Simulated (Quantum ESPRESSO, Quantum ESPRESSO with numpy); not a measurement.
# Carriers in LaN, part 2 of 2

How do electrons and holes move in LaN? Find the band edges, their curvature and the transport coefficients against doping.

Quantum ESPRESSO 7.5; DFT LDA, scalar-relativistic, plane waves, GBRV ultrasoft pseudopotentials.

So far. Step 6 (Bands along a path): The path shows an indirect gap of 1.17 eV (valence top between M and Γ, conduction bottom at Γ). The least direct gap is 1.43 eV. Step 9 (Curvature at the band edges): The refined gap is 1.165 eV, 11 meV under the value on the ground-state mesh, which misses an extremum. Spin–orbit coupling is left out, and with these heavy atoms it can move the edges and change the masses.

## Step 10: Boltzmann transport at constant relaxation time

The bands are interpolated by star functions and summed on a fine mesh. With rigid bands and one relaxation time τ, the Seebeck coefficient is free of τ and the conductivities scale with it.

This step: DFT LDA, scalar-relativistic, plane waves, GBRV ultrasoft pseudopotentials (Quantum ESPRESSO with numpy post-processing).

Numbers from this step:

- hole density-of-states mass at 300 K: 2 m_e, all valleys
- electron density-of-states mass at 300 K: 0.662 m_e, all valleys; rough where light
- gap used: 1.165 eV

Rigid bands, constant relaxation time; rows that the mesh does not resolve are left out; y agrees with x. Transport, by row, the first 40 of 48 rows:

```csv
T (K),"doping (cm^-3, + holes)",mu - E_VBM (eV),S x (uV/K),S z (uV/K),sigma/tau x (1/(Ω m s)),sigma/tau z (1/(Ω m s)),kappa_e/tau x (W/(m K s)),kappa_e/tau z (W/(m K s)),S² sigma/tau x (W/(m K² s)),S² sigma/tau z (W/(m K² s)),"R_H, B along z (cm³/C)",Lorenz number (1e-8 V²/K²),conductivity mass (m_e),minority/majority carriers,mean S with tau ~ 1/DOS (uV/K)
300,-1.00e21,1.642,-23.2,-30.4,4.60e19,1.62e19,3.42e14,1.28e14,2.47e10,1.50e10,-0.00633,2.5,0.782,1.80e-29,-2.5
300,-3.00e20,1.396,-43.3,-49.7,1.68e19,4.94e18,1.18e14,3.51e13,3.15e10,1.22e10,-0.0209,2.35,0.658,8.40e-25,-23.5
300,-1.00e20,1.276,-86.4,-91.7,6.19e18,1.66e18,4.02e13,1.11e13,4.62e10,1.39e10,-0.0625,2.17,0.602,2.60e-22,-56.7
300,-3.00e19,1.205,-161.2,-165.3,1.94e18,5.00e17,1.14e13,3.06e12,5.04e10,1.37e10,-0.208,1.97,0.58,1.30e-20,-121.8
300,-1.00e19,1.164,-245.6,-249.1,6.53e17,1.67e17,3.67e12,9.78e11,3.94e10,1.04e10,-0.625,1.88,0.574,2.00e-19,-200.6
300,-3.00e18,1.129,-345.5,-348.7,1.97e17,5.02e16,1.08e12,2.88e11,2.35e10,6.10e9,-2.09,1.85,0.572,2.60e-18,-297.8
300,-1.00e18,1.099,-439,-442.2,6.56e16,1.67e16,3.60e11,9.55e10,1.26e10,3.27e9,-6.26,1.84,0.571,2.50e-17,-390.5
300,-1.00e17,1.039,-636.9,-640,6.56e15,1.67e15,3.59e10,9.53e9,2.66e9,6.86e8,-62.6,1.83,0.571,2.50e-15,-588
300,1.00e17,0.1697,812.9,805.1,4.17e15,2.24e15,2.38e10,1.14e10,2.75e9,1.46e9,54.5,1.86,0.799,2.50e-15,768.3
300,1.00e18,0.1101,614.6,606.7,4.17e16,2.24e16,2.38e11,1.14e11,1.57e10,8.26e9,5.45,1.86,0.799,2.50e-17,570
300,3.00e18,0.0815,520.1,512.2,1.25e17,6.74e16,7.13e11,3.43e11,3.38e10,1.77e10,1.82,1.86,0.799,2.80e-18,475.7
300,1.00e19,0.0497,416.9,408.8,4.17e17,2.25e17,2.38e12,1.14e12,7.25e10,3.75e10,0.545,1.86,0.798,2.40e-19,373.1
300,3.00e19,0.0194,323.9,315.2,1.25e18,6.74e17,7.20e12,3.46e12,1.32e11,6.70e10,0.182,1.87,0.797,2.50e-20,281.7
300,1.00e20,-0.0182,225.3,214.9,4.22e18,2.25e18,2.46e13,1.19e13,2.14e11,1.04e11,0.0543,1.9,0.791,1.80e-21,187.5
300,3.00e20,-0.0649,142.1,129.7,1.31e19,6.67e18,7.91e13,3.81e13,2.64e11,1.12e11,0.0178,1.99,0.773,9.60e-23,110.7
300,1.00e21,-0.1556,68.4,60.4,4.54e19,2.03e19,3.00e14,1.35e14,2.13e11,7.41e10,0.0051,2.21,0.761,8.70e-25,39.7
600,-1.00e21,1.628,-50.7,-81.8,4.54e19,1.72e19,6.86e14,3.31e14,1.17e11,1.15e11,-0.00635,2.63,0.782,4.90e-15,-2.7
600,-3.00e20,1.385,-85.1,-97.6,1.64e19,4.94e18,2.15e14,7.07e13,1.18e11,4.71e10,-0.0211,2.21,0.673,1.80e-12,-49.9
600,-1.00e20,1.256,-150,-160.7,5.94e18,1.65e18,7.00e13,2.13e13,1.34e11,4.27e10,-0.0629,1.99,0.625,6.60e-11,-108.3
600,-3.00e19,1.165,-240.9,-250.5,1.84e18,4.98e17,2.04e13,6.07e12,1.07e11,3.12e10,-0.209,1.87,0.607,1.30e-9,-194.4
600,-1.00e19,1.099,-331.6,-340.8,6.19e17,1.66e17,6.71e12,1.99e12,6.81e10,1.93e10,-0.628,1.83,0.602,1.40e-8,-283.2
600,-3.00e18,1.034,-434,-443,1.86e17,4.98e16,2.00e12,5.92e11,3.51e10,9.78e9,-2.09,1.81,0.6,1.60e-7,-384.7
600,-1.00e18,0.9759,-528.2,-537.2,6.22e16,1.66e16,6.67e11,1.97e11,1.74e10,4.79e9,-6.28,1.81,0.599,1.50e-6,-478.8
600,-1.00e17,0.8565,-726.2,-735,6.22e15,1.66e15,6.88e10,2.07e10,3.28e9,8.98e8,-62.7,1.87,0.599,1.50e-4,-676.8
600,1.00e17,0.4009,897.9,883.6,4.32e15,2.12e15,5.01e10,2.16e10,3.48e9,1.65e9,52.3,1.89,0.786,1.50e-4,847.2
600,1.00e18,0.2818,700,685.4,4.32e16,2.11e16,4.70e11,2.07e11,2.12e10,9.93e9,5.24,1.78,0.786,1.50e-6,651.8
600,3.00e18,0.2248,605.4,590.8,1.30e17,6.34e16,1.41e12,6.22e11,4.75e10,2.21e10,1.75,1.78,0.786,1.70e-7,557.3
600,1.00e19,0.1621,501.8,487.2,4.32e17,2.11e17,4.70e12,2.08e12,1.09e11,5.02e10,0.523,1.78,0.786,1.50e-8,453.8
600,3.00e19,0.1039,407.5,393,1.30e18,6.33e17,1.42e13,6.25e12,2.15e11,9.77e10,0.174,1.78,0.786,1.60e-9,359.7
600,1.00e20,0.037,305.3,290.7,4.34e18,2.10e18,4.78e13,2.10e13,4.04e11,1.77e11,0.0521,1.8,0.785,1.30e-10,258.1
600,3.00e20,-0.0331,214.7,200.5,1.31e19,6.16e18,1.48e14,6.47e13,6.04e11,2.48e11,0.0172,1.86,0.784,1.10e-11,168.4
600,1.00e21,-0.1387,125.8,114,4.32e19,1.90e19,5.34e14,2.21e14,6.84e11,2.46e11,0.00496,2.04,0.802,4.40e-13,77.9
900,-1.00e21,1.603,-76.8,-135.5,4.38e19,1.86e19,9.43e14,5.83e14,2.58e11,3.41e11,-0.00646,2.58,0.796,4.90e-10,-11
900,-3.00e20,1.365,-123.9,-153,1.57e19,5.03e18,3.04e14,1.35e14,2.42e11,1.18e11,-0.0213,2.26,0.695,3.50e-8,-74.6
900,-1.00e20,1.221,-197.6,-220,5.64e18,1.66e18,9.89e13,3.92e13,2.20e11,8.05e10,-0.0635,2.04,0.654,6.80e-7,-147.1
900,-3.00e19,1.104,-293.2,-313.4,1.74e18,4.99e17,2.92e13,1.11e13,1.49e11,4.90e10,-0.211,1.94,0.638,1.00e-5,-241
900,-1.00e19,1.012,-385.3,-404.9,5.84e17,1.66e17,9.76e12,3.69e12,8.67e10,2.73e10,-0.633,1.93,0.634,9.90e-5,-332.5
900,-3.00e18,0.9167,-486.9,-505.4,1.76e17,5.00e16,3.28e12,1.26e12,4.17e10,1.28e10,-2.1,2.16,0.632,0.0011,-434.9
900,-1.00e18,0.8315,-569.4,-581.4,5.96e16,1.70e16,2.13e12,8.87e11,1.93e10,5.75e9,-6.15,4.2,0.627,0.01,-526.8
900,-1.00e17,0.6899,-361.4,-224.6,1.22e16,3.93e15,5.83e12,2.33e12,1.60e9,1.98e8,-19.9,54.7,-,0.39,-617
```

Mean of the diagonal. Seebeck coefficient against p-type doping:

```csv
p-type doping (cm^-3),300 K (μV/K),600 K (μV/K),900 K (μV/K)
1.0e17,810,893,354
1.0e18,612,695,725
3.0e18,517,600,650
1.0e19,414,497,548
3.0e19,321,403,454
1.0e20,222,300,352
3.0e20,138,210,260
1.0e21,65.8,122,167
```

The density of states has structure finer than the step of the table below, so its rows give means over 0.1 eV, whole bins alone (the curve runs from -1.5 to 2.66 eV). Peaks (eV: height): -1.44: 6.78, -1.26: 6.55, -0.70: 4.85, 2.42: 3.62.

Table of density of states by energy, zero at the valence-band maximum; means over each step:

energy (eV), density of states (states/eV/cell) and a bar:
```
     -1.4       5.99 ##############################
     -1.3       5.83 #############################
     -1.2       4.96 #########################
     -1.1       3.42 #################
     -1.0       3.49 #################
     -0.9       3.46 #################
     -0.8       3.25 ################
     -0.7       3.54 ##################
     -0.6       2.53 #############
     -0.5       2.13 ###########
     -0.4       1.66 ########
     -0.3       1.27 ######
     -0.2       0.77 ####
     -0.1       0.50 ###
      0.0       0.11 #
      0.1       0.00 
      0.2       0.00 
      0.3       0.00 
      0.4       0.00 
      0.5       0.00 
      0.6       0.00 
      0.7       0.00 
      0.8       0.00 
      0.9       0.00 
      1.0       0.00 
      1.1       0.00 
      1.2       0.04 
      1.3       0.10 
      1.4       0.14 #
      1.5       0.18 #
      1.6       0.23 #
      1.7       0.32 ##
      1.8       0.64 ###
      1.9       1.04 #####
      2.0       1.33 #######
      2.1       2.03 ##########
      2.2       2.38 ############
      2.3       2.99 ###############
      2.4       3.40 #################
      2.5       2.91 ###############
      2.6       2.98 ###############
```

The hot, lightly doped rows show conduction by both carriers. Its onset is set by the gap, which a semilocal level does not get right.

Settings: bands on 14×14×16 points, 2051 star functions (5 a point), sums on 77×77×96; no shift of the gap.

The thermal density-of-states mass of electrons, 0.66 mₑ, agrees with 0.64 mₑ from the curvature and the valley count.

## Step 11: Summary of results

```
gap                                                      : 1.165 eV, indirect
valence-band maximum                                     : Γ–M at 0.39
conduction-band minimum                                  : Γ
electron masses (mₑ)                                     : 0.394, 0.394, 1.65
hole masses (mₑ)                                         : 0.465, 0.984, 1.09
hole valleys                                             : 4
Seebeck coefficient at 300 K, n-type 1e19 cm⁻³ (x, y, z) : -246, -246, -249 µV/K
Seebeck coefficient at 300 K, p-type 1e19 cm⁻³ (x, y, z) : 417, 417, 409 µV/K
```

What this shows: LaN has an indirect gap of 1.17 eV at this level, from Γ–M at 0.39 to Γ, with conductivity masses of 0.53 mₑ (from the curvature) for electrons and 0.73 mₑ for holes. The conduction valley is strongly anisotropic: its heaviest mass is 4.2 times its lightest. At 1e20 cm⁻³ and 300 K the power factor over τ is larger for holes, by a factor of 5.0; equal relaxation times are assumed, which favours heavy bands. At low doping and high temperature, carriers excited across this gap cut the Seebeck coefficient and raise the Lorenz number. Between 1e17 and 1e18 cm⁻³ the Seebeck coefficient of holes falls by 198 µV/K, the (k/e) ln 10 = 198 µV/K a decade of a non-degenerate gas. Semilocal functionals usually give gaps that are too small, and light masses that are too light along with them. Spin–orbit coupling is left out, which can shift and split bands of the heavier elements. An elastic constant combination is negative: this structure is mechanically unstable.

Measured cost of this study's runs, whether or not they are used above (Quantum ESPRESSO's pw.x, LDA, LaN, 4 atoms, cutoff 45 Ry), all on 4 MPI ranks of Intel Xeon Platinum 8488C (Sapphire Rapids), shared host:

| run | k-mesh | dense mesh | runs | wall time |
| --- | --- | --- | --- | --- |
| SCF | 4×4×6 | – | 1 | 12 s |
| cell relaxation | 6×6×6 | – | 1 | 2.6 min |
| SCF | 6×6×6 | – | 1 | 17 s |
| states at fixed density | 14×14×16 | 14×14×16 | 1 | 65 s |
| bands at fixed density | – | – | 4 | 8.7 to 29 s each |

Each time is that of one step. Some steps read the files of earlier runs, which need not all be listed here.

[Launcher and loader lines and one remark on files are left out of these logs.]

[Logs are printed without paths, hosts, clocks, repeated set-up lines and the standing remarks that a program may print on its own settings, such as how far it seeks lower states.]

[Hosts, paths, dates, database ids (printed as entryN), source tags and the programs' standing remarks are cut or masked in the printed files.]
